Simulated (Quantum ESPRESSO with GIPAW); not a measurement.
# Polymorphs of CaF2 and their 19F parameters

All values are calculated: GIPAW with PBEsol, plane-wave PAW files from pslibrary 1.0.0 recipes, without spin-orbit coupling and without the macroscopic shape term, which differs by a few ppm between crystals (Quantum ESPRESSO with GIPAW, a patched development version). 

Some cells are computed entries of the Materials Project and may be hypothetical forms.

3 structures of CaF2 from crystal databases, some of which may be hypothetical or stable only far from ambient conditions:

```csv
form,space group,atoms in the primitive cell,its edges (Å),geometry,F sites
A,Pnma,12,"5.93, 3.56, 6.99",atoms relaxed,bound to Ca5 (4 atoms); bound to Ca4 (4 atoms)
B,Fm-3m (Fluorite),3,"3.86, 3.86, 3.86",as given,bound to Ca4 (2 atoms)
C,Pmc2_1,6,"3.53, 4.17, 5.98",atoms relaxed,bound to Ca4 (2 atoms); bound to Ca3 (2 atoms)
```

One of them gives these 19F lines:

```csv
σ_iso (ppm),relative area,span (ppm)
205.4,1,171.6
165.9,1,216.9
```

Simulated spectrum: 19F MAS at 60 kHz, 20 T (801.6 MHz), lines broadened by 2 ppm; the axis counts ppm from the isotropic position of the most shielded site, as −Δσ; rigid lattice, with dipolar and J couplings left out. Its lines over 1.5 % of the strongest:

```csv
offset (ppm),area
189.3,0.02
149.7,0.03
114.4,0.24
74.9,0.12
39.6,0.84
0.0,1.00
-35.3,0.16
-74.9,0.16
-110.2,0.06
```

**Question.** Which form is it?

Form C (Pmc2_1). The calculated lines of all forms:

```csv
form,σ_iso (ppm),relative area,span (ppm)
A,227.3,1,59.0
A,176.1,1,64.1
B,203.5,1,0.0
C,205.4,1,171.6
C,165.9,1,216.9
```

What tells it apart: from A, the span (194 against 62 ppm); from B, the number of sites (2 against 1).

Measured cost of this study's runs, whether or not they are used above (PBEsol, CaF2, cutoff 55 Ry), on shared hosts:

| program | run | atoms | k-mesh | hardware | wall time |
| --- | --- | --- | --- | --- | --- |
| Quantum ESPRESSO's pw.x | SCF | 6 | 5×5×3 | 4 MPI ranks of Arm Neoverse V2 | 27 s |
| Quantum ESPRESSO's gipaw.x | NMR shieldings | 6 | 5×5×3 | 4 MPI ranks of Arm Neoverse V2 | 2.9 min |
| Quantum ESPRESSO's pw.x | SCF | 3 | 6×6×6 | 4 MPI ranks of Arm Neoverse V1 | 7.9 s |
| Quantum ESPRESSO's gipaw.x | NMR shieldings | 3 | 6×6×6 | 4 MPI ranks of Arm Neoverse V1 | 55 s |
| Quantum ESPRESSO | SCF | 12 | 3×4×2 | 4 MPI ranks of Arm Neoverse V1 | 36 s |
| Quantum ESPRESSO's gipaw.x | NMR shieldings | 12 | 3×4×2 | 4 MPI ranks of Arm Neoverse V1 | 3.7 min |

Each time is that of one step. Some steps read the files of earlier runs, which need not all be listed here.

[Logs are printed without paths, hosts, clocks, repeated set-up lines and the standing remarks that a program may print on its own settings, such as how far it seeks lower states.]

[Hosts, paths, dates, database ids (printed as entryN), source tags and the programs' standing remarks are cut or masked in the printed files.]

[This study's Quantum ESPRESSO runs used a patched development version (8.0dev).]
